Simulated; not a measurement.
# MgCl2 (model structure): what the settings do to the optical spectrum

How far do the settings move the optical read-outs of MgCl2 (model structure)? The cell was made here by substitution or stacking, whether or not such a phase is known.

Method: DFT, PBE, plane-wave PAW, default files, scalar-relativistic, independent-particle optical response without local fields.

## (1) The starting structure

The cell holds 3 atoms: 2 Cl and 1 Mg. Cell: a = 3.828 Å, b = 3.828 Å, c = 29.503 Å, α = 90.0°, β = 90.0°, γ = 60.2°. All Cd replaced by Mg in a single layer of CdCl2. Vacuum lies along c. The height across the vacuum is the one that the program set for its solve, not the one typed.

## (2) Relaxation

The structure was built or cut out here, so it is relaxed before any spectrum is computed.

This step: DFT, PBE, plane-wave PAW, default files, scalar-relativistic, relaxation.

The input, input.yaml:

```yaml
crystal:
  lattice:
    - [3.82796419, 0.0, 0.0]
    - [1.9011766, 3.32215699, 0.0]
    - [0.0, 0.0, 18.87396684]
  atoms:
    - { symbol: Cl, position: [0.0, 0.0, 0.57554503] }
    - { symbol: Cl, position: [0.33434183, 0.33098603, 0.42445497] }
    - { symbol: Mg, position: [0.66717091, 0.66549302, 0.5] }
  periodic: [true, true, false]
kpoints:
  mp_grid: { grid: [8, 8, 1] }
scf:
  occupations: { method: fermi_dirac, width: 0.05 }
hamiltonian:
  xc: pbe
  pseudopotentials: { kind: paw }
output:
  forces: true
  stress: true
relax:
  f_tol: 0.02
  max_steps: 50
  cell: {}
```

Command:

```sh
$ dft run input.yaml --threads 4 --pin off --max-ram 8192MiB --backend cpu --events-out ev --progress --plain --runs-dir out
```

Numbers of over 12 decimals in the logs are rounded to 6 here.

Output:

```text
[...]
F+E_penalty+E_count = -4088.40673185 eV   max|allowed force component| = 1.243e-3 eV/Å   (the final SCF, on the basis selected at the relaxed cell)
  cell:  # Å, volume = 345.3454 Å³
    - [3.676306, 0.00673032, 0]
    - [1.831696, 3.187337, 0]
    - [0, 0, 29.503338]
  atoms:
    - { symbol: Cl, position: [0.000471062, -0.00120906, 0.366373] }
    - { symbol: Cl, position: [0.333871, 0.332195, 0.273350] }
    - { symbol: Mg, position: [0.667171, 0.665493, 0.319862] }
[key lines of the parts left out:]
SCF converged after 6 iterations
Free energy (F): -4088.406732 eV
Fermi energy:    -5.251469 eV
P = ½ c Tr σ = -0.0338 N/m
```

Elapsed: 5.2 s, on 4 threads of AMD EPYC 9R45, shared host; peak memory 0.74 GiB.

With the open boundary the program solves in a cell lengthened to 29.5 Å along the normal; volumes below are of that cell.

The steps of the relaxation:

```csv
step,energy less that of the first step (eV),largest force component (eV/Å),volume (Å³)
1,0.0000,0.6038,375.20
2,-0.0769,0.3244,367.68
3,-0.1121,0.0224,360.04
4,-0.1269,0.0165,348.83
5,-0.1280,0.0013,345.35
6*,-0.1280,0.0012,345.35
```

Relaxation steps marked * repeat the geometry before them on a plane-wave basis chosen anew for their cell, so energy and pressure can jump there.

The run keeps the 2 symmetry operations that it works with, so distortions that break them were not tested.

```csv
cell as run,before,after,change
a (Å),3.828,3.676,-4.0 %
b (Å),3.828,3.676,-4.0 %
γ (°),60.22,60.01,-0.3 %
```

The atoms that moved most (Å, along periodic axes as changes of fractional coordinates times the final cell, across vacuum about the mean position):

```csv
atom,dx,dy,dz,length
Cl2,0.000,0.004,0.054,0.054
Cl1,0.000,-0.004,-0.054,0.054
```

The relaxed structure:

```xyz
3
Lattice="3.6763 0.0067 0.0000 1.8317 3.1873 0.0000 0.0000 0.0000 29.5033" Properties=species:S:1:pos:R:3
Cl   -0.0005   -0.0039   10.8092
Cl    1.8359    1.0611    8.0647
Mg    3.6717    2.1256    9.4370
```

The relaxation ends with a largest force component of 0.0012 eV/Å.

## (3) Spectrum

The spectrum is a sum over vertical transitions between filled and empty bands at the fixed density, so many empty bands are needed.

This step: DFT, PBE, plane-wave PAW, default files, scalar-relativistic, independent-particle optical response without local fields.

The input, input.yaml:

```yaml
crystal:
  lattice:
    - [3.6763063015, 0.0067303222, 0.0]
    - [1.8316960018, 3.1873374289, 0.0]
    - [0.0, 0.0, 17.74]
  atoms:
    - { symbol: Cl, position: [0.0004710623, -0.0012090596, 0.5773535801] }
    - { symbol: Cl, position: [0.3338707644, 0.332195093, 0.4226464199] }
    - { symbol: Mg, position: [0.6671709133, 0.6654930167, 0.5] }
kpoints:
  mp_grid: { grid: [8, 8, 1] }
scf:
  occupations: { method: fixed }
hamiltonian:
  xc: pbe
  pseudopotentials: { kind: paw }
output:
  optics:
    e_range: [0, 15]
    de: 0.05
    sigma: 0.1
    nscf_kmesh: { grid: [16, 16, 1] }
    bands: { spectra_wanted_up_to: 15 }
```

Output:

```text
[...]
Crystal: 3 atoms, lattice volume = 207.652 Å³
Basis set: ecut = 420 eV, 4075 PW (Γ)
Bands: 16, of which v1, the nominal top of the filled ones, is band 12 counted from 1 (11 counted from 0)
[...]
k-points: 34 of 64
[...]
SCF 1 converged in 8 iterations: F = -4088.406755 eV  dr2 = 1.29e-12
[...]
SCF converged after 8 iterations
Free energy (F): -4088.406755 eV
[...]
Fermi energy:    -5.019049 eV
[...]
(head of the table of spectra)
# eps_inf(xx yy zz) = 1.742738 1.742731 1.683136
# eps_inf_bands = all
# eps_inf_summed_bands(xx yy zz) = 1.730013 1.730006 1.670279
# eps_inf_completed(xx yy zz) = 1.742738 1.742731 1.683136
# k_sum = mesh_cells
# eps2_relative_error = 0.0007
# eps_inf_relative_error = 0.0041
# f_sum_n_eff(xx yy zz) = 13.096459 13.096141 13.056836 of n_electrons = 24.000000
# f_sum_n_eff_momentum_only(xx yy zz) = 16.922131 16.921296 16.874181
# n_bands = 45
# n_bands_set_by = photon_energy
# valid_up_to_ev = 19.700609
# evaluated_top_ev = 96.900000
# all_electron_strengths = true
# band_completion = completed
# lanczos_steps = 8
# wanted_up_to_ev = 15.000000
# change_inside_cells = 0.0004 (estimated)
```

The job ended after 16 s (4 threads; peak memory 1.9 GiB).

Read-outs, printed or worked out from the files:

```
static polarisability along x                         : 1.049 Å
onset (0.5 % absorbance, or the direct gap if higher) : 5.974 eV
strongest absorbance peak                             : 11.08 eV
peak absorbance                                       : 20.32 %
least direct gap on the mesh                          : 5.974 eV
bands summed                                          : 45
spectra valid up to                                   : 19.70 eV
program's estimate of the k-sum error in Im epsilon   : 0.07 %
electrons in the f-sum                                : 13.10
```

The absorbance of the free sheet, E ∥ x or y has structure finer than the step of the table below, so its rows give means over 0.5 eV, whole bins alone (the curve runs from 0 to 15 eV). Peaks (eV: height): 8.40: 18.8, 9.85: 15.8, 11.10: 20.3, 13.80: 9.48.

Table of absorbance of the free sheet, E ∥ x or y by photon energy; means over each step:

photon energy (eV), absorbance of the free sheet, E ∥ x or y (%) and a bar:
```
      5.5        0.0 
      6.0        1.3 ##
      6.5        2.2 ####
      7.0        2.3 ####
      7.5        3.9 #######
      8.0       11.9 ####################
      8.5       16.5 ############################
      9.0       11.4 ###################
      9.5       12.4 #####################
     10.0       14.5 #########################
     10.5       13.4 #######################
     11.0       17.5 ##############################
     11.5       15.0 ##########################
     12.0        8.0 ##############
     12.5        7.4 #############
     13.0        7.8 #############
     13.5        6.5 ###########
     14.0        7.0 ############
     14.5        4.8 ########
```

## (4) Sum at the mesh points, 15×15×1

Without k·p interpolation the sum runs over the mesh points alone, as most programs do it; it is cheaper and noisier.

input.yaml: that of step 3 with these lines changed.

```diff
@@ -21,3 +21,4 @@
     sigma: 0.1
-    nscf_kmesh: { grid: [16, 16, 1] }
+    nscf_kmesh: { grid: [15, 15, 1] }
+    kdotp_interpolation: "off"
     bands: { spectra_wanted_up_to: 15 }
```

Output:

```text
[...]
Crystal: 3 atoms, lattice volume = 207.652 Å³
Basis set: ecut = 420 eV, 4075 PW (Γ)
Bands: 16, of which v1, the nominal top of the filled ones, is band 12 counted from 1 (11 counted from 0)
[...]
k-points: 34 of 64
[...]
SCF 1 converged in 8 iterations: F = -4088.406755 eV  dr2 = 1.29e-12
[...]
SCF converged after 8 iterations
Free energy (F): -4088.406755 eV
[...]
Fermi energy:    -5.019049 eV
[...]
(head of the table of spectra)
# eps_inf(xx yy zz) = 1.742786 1.742791 1.683190
# eps_inf_bands = all
# eps_inf_summed_bands(xx yy zz) = 1.730074 1.730079 1.670366
# eps_inf_completed(xx yy zz) = 1.742786 1.742791 1.683190
# k_sum = mesh_points (output.optics.kdotp_interpolation: off)
# eps_inf_relative_error = 0.0020
# f_sum_n_eff(xx yy zz) = 13.099211 13.099442 13.061459 of n_electrons = 24.000000
# f_sum_n_eff_momentum_only(xx yy zz) = 16.922329 16.922439 16.879611
# n_bands = 45
# n_bands_set_by = photon_energy
# valid_up_to_ev = 19.800806
# evaluated_top_ev = 96.650000
# all_electron_strengths = true
# band_completion = completed
# lanczos_steps = 8
# wanted_up_to_ev = 15.000000
```

The job ended after 9 s (4 threads; peak memory 1.3 GiB; 34 s of CPU time).

Read-outs, printed or worked out from the files:

| Quantity | Value |
| --- | --- |
| spectra valid up to | 19.80 eV |

The sum runs over mesh points 0.13 Å⁻¹ apart with no interpolation, so peaks are partly noise of the mesh and static values carry its error.

The absorbance of the free sheet has structure finer than the step of the table below, so its rows give means over 0.5 eV, whole bins alone (the curve runs from 0 to 15 eV). Peaks (eV: height): base run 8.40: 18.8, 9.85: 15.8, 11.10: 20.3, 13.80: 9.48; sum at the mesh points, 15×15×1 8.20: 19.7, 10.00: 17.5, 10.50: 16.5, 11.05: 21.1, 12.15: 9.45, 12.95: 10.1, 13.80: 9.71.

The runs together. Table of absorbance of the free sheet by photon energy; means over each step:

```csv
photon energy (eV),base run (%),"sum at the mesh points, 15×15×1 (%)"
5.5,1.0e-4,3.1e-4
6.0,1.30,1.39
6.5,2.22,2.09
7.0,2.31,2.43
7.5,3.94,3.97
8.0,11.9,11.8
8.5,16.5,16.2
9.0,11.4,11.4
9.5,12.4,12.6
10.0,14.5,14.4
10.5,13.4,13.5
11.0,17.5,17.3
11.5,15.0,15.1
12.0,8.04,8.20
12.5,7.36,6.98
13.0,7.78,8.08
13.5,6.48,6.46
14.0,7.05,7.08
14.5,4.78,4.56
```

The static polarisability stays at 1.05 Å and the least direct gap stays at 5.97 eV, in 58 % of the base run's time.

## (5) Biaxial strain, x +2.0 %, y +2.0 %

How does the response follow a deformation of the cell?

input.yaml, the sections that differ from step 4:

```yaml
crystal:
  lattice:
    - [3.7498324275, 0.0068649287, 0.0]
    - [1.8683299219, 3.2510841774, 0.0]
    - [0.0, 0.0, 17.74]
  atoms:
    - { symbol: Cl, position: [0.0004710623, -0.0012090596, 0.5773535801] }
    - { symbol: Cl, position: [0.3338707644, 0.332195093, 0.4226464199] }
    - { symbol: Mg, position: [0.6671709133, 0.6654930167, 0.5] }
output:
  optics:
    e_range: [0, 15]
    de: 0.05
    sigma: 0.1
    nscf_kmesh: { grid: [14, 14, 1] }
    bands: { spectra_wanted_up_to: 15 }
# kpoints, scf, hamiltonian: as in step 4
```

Output:

```text
[...]
Crystal: 3 atoms, lattice volume = 216.041 Å³
Basis set: ecut = 420 eV, 4235 PW (Γ)
Bands: 16, of which v1, the nominal top of the filled ones, is band 12 counted from 1 (11 counted from 0)
[...]
k-points: 34 of 64
[...]
SCF 1 converged in 8 iterations: F = -4088.387911 eV  dr2 = 6.08e-12
[...]
SCF converged after 8 iterations
Free energy (F): -4088.387911 eV
[...]
Fermi energy:    -5.170158 eV
[...]
(head of the table of spectra)
# eps_inf(xx yy zz) = 1.732946 1.732933 1.667852
# eps_inf_bands = all
# eps_inf_summed_bands(xx yy zz) = 1.720691 1.720678 1.655214
# eps_inf_completed(xx yy zz) = 1.732946 1.732933 1.667852
# k_sum = mesh_cells
# eps2_relative_error = 0.0009
# eps_inf_relative_error = 0.0042
# f_sum_n_eff(xx yy zz) = 13.110903 13.110324 13.053518 of n_electrons = 24.000000
# f_sum_n_eff_momentum_only(xx yy zz) = 16.926506 16.926398 16.827847
# n_bands = 46
# n_bands_set_by = photon_energy
# valid_up_to_ev = 19.853774
# evaluated_top_ev = 96.750000
# all_electron_strengths = true
# band_completion = completed
# lanczos_steps = 8
# wanted_up_to_ev = 15.000000
# change_inside_cells = 0.0004 (estimated)
```

Elapsed: 13 s, on 4 threads; peak memory 1.6 GiB.

Read-outs, printed or worked out from the files:

```
static polarisability along x                         : 1.035 Å
onset (0.5 % absorbance, or the direct gap if higher) : 5.775 eV
strongest absorbance peak                             : 11.05 eV
peak absorbance                                       : 20.14 %
least direct gap on the mesh                          : 5.775 eV
bands summed                                          : 46
spectra valid up to                                   : 19.85 eV
program's estimate of the k-sum error in Im epsilon   : 0.09 %
electrons in the f-sum                                : 13.11
```

The atoms keep their fractional positions in the strained cell; they aren't relaxed.

The absorbance of the free sheet has structure finer than the step of the table below, so its rows give means over 0.5 eV, whole bins alone (the curve runs from 0 to 15 eV). Peaks (eV: height): base run 8.40: 18.8, 9.85: 15.8, 11.10: 20.3, 13.80: 9.48; biaxial strain, x +2.0 %, y +2.0 % 8.35: 17.2, 9.10: 12.6, 11.05: 20.1, 13.70: 8.85.

The runs together. Table of absorbance of the free sheet by photon energy; means over each step:

```csv
photon energy (eV),base run (%),"biaxial strain, x +2.0 %, y +2.0 % (%)"
5.0,0,0
5.5,1.0e-4,0.0932
6.0,1.30,2.18
6.5,2.22,2.32
7.0,2.31,2.76
7.5,3.94,4.94
8.0,11.9,14.2
8.5,16.5,14.3
9.0,11.4,11.2
9.5,12.4,11.1
10.0,14.5,12.7
10.5,13.4,14.0
11.0,17.5,17.9
11.5,15.0,12.2
12.0,8.04,6.99
12.5,7.36,7.29
13.0,7.78,7.15
13.5,6.48,6.80
14.0,7.05,5.42
14.5,4.78,4.36
```

The static polarisability goes from 1.05 to 1.03 Å, the least direct gap goes from 5.97 to 5.78 eV, the onset goes from 5.97 to 5.78 eV and the strongest peak goes from 11.1 to 11.0 eV, at about the same cost.

## (6) One more variant

In this try the input is made faulty on purpose, to show what that does.

input.yaml: that of step 5 with these lines changed.

```diff
@@ -2,4 +2,4 @@
   lattice:
-    - [3.7498324275, 0.0068649287, 0.0]
-    - [1.8683299219, 3.2510841774, 0.0]
+    - [3.6763063015, 0.0067303222, 0.0]
+    - [1.8316960018, 3.1873374289, 0.0]
     - [0.0, 0.0, 17.74]
@@ -13,2 +13,3 @@
   occupations: { method: fixed }
+  max_iter: 60
 hamiltonian:
@@ -21,3 +22,4 @@
     sigma: 0.1
-    nscf_kmesh: { grid: [14, 14, 1] }
+    nscf_kmesh: { grid: [16, 16, 1] }
     bands: { spectra_wanted_up_to: 15 }
+    scheme: cold
```

Output:

```text
Error: YAML parse error: error: line 25 column 13: output.optics.scheme: cold is refused: its kernel is skewed, so a line and its antiresonant partner do not cancel as a pair of levels closes, which can overweight such pairs tenfold and more. Type one of fermi_dirac, gaussian, methfessel_paxton (the default is gaussian). cold is still served as scf.occupations.method
  --> <input>:25:13
   |
23 |     nscf_kmesh: { grid: [16, 16, 1] }
24 |     bands: { spectra_wanted_up_to: 15 }
25 |     scheme: cold
```

Wall time 0.02 s (4 threads); peak memory 0.031 GiB.

The run ended with an error.

The fault put into the input: cold smearing asked as the line shape (output.optics.scheme = "cold").

The cure is to go back to the base run's input.

(Continued in part 2 of 2.)

[Logs are printed without paths, hosts, clocks, repeated set-up lines and the standing remarks that a program may print on its own settings, such as how far it seeks lower states.]

[Hosts, paths, dates, database ids (printed as entryN), source tags and the programs' standing remarks are cut or masked in the printed files.]
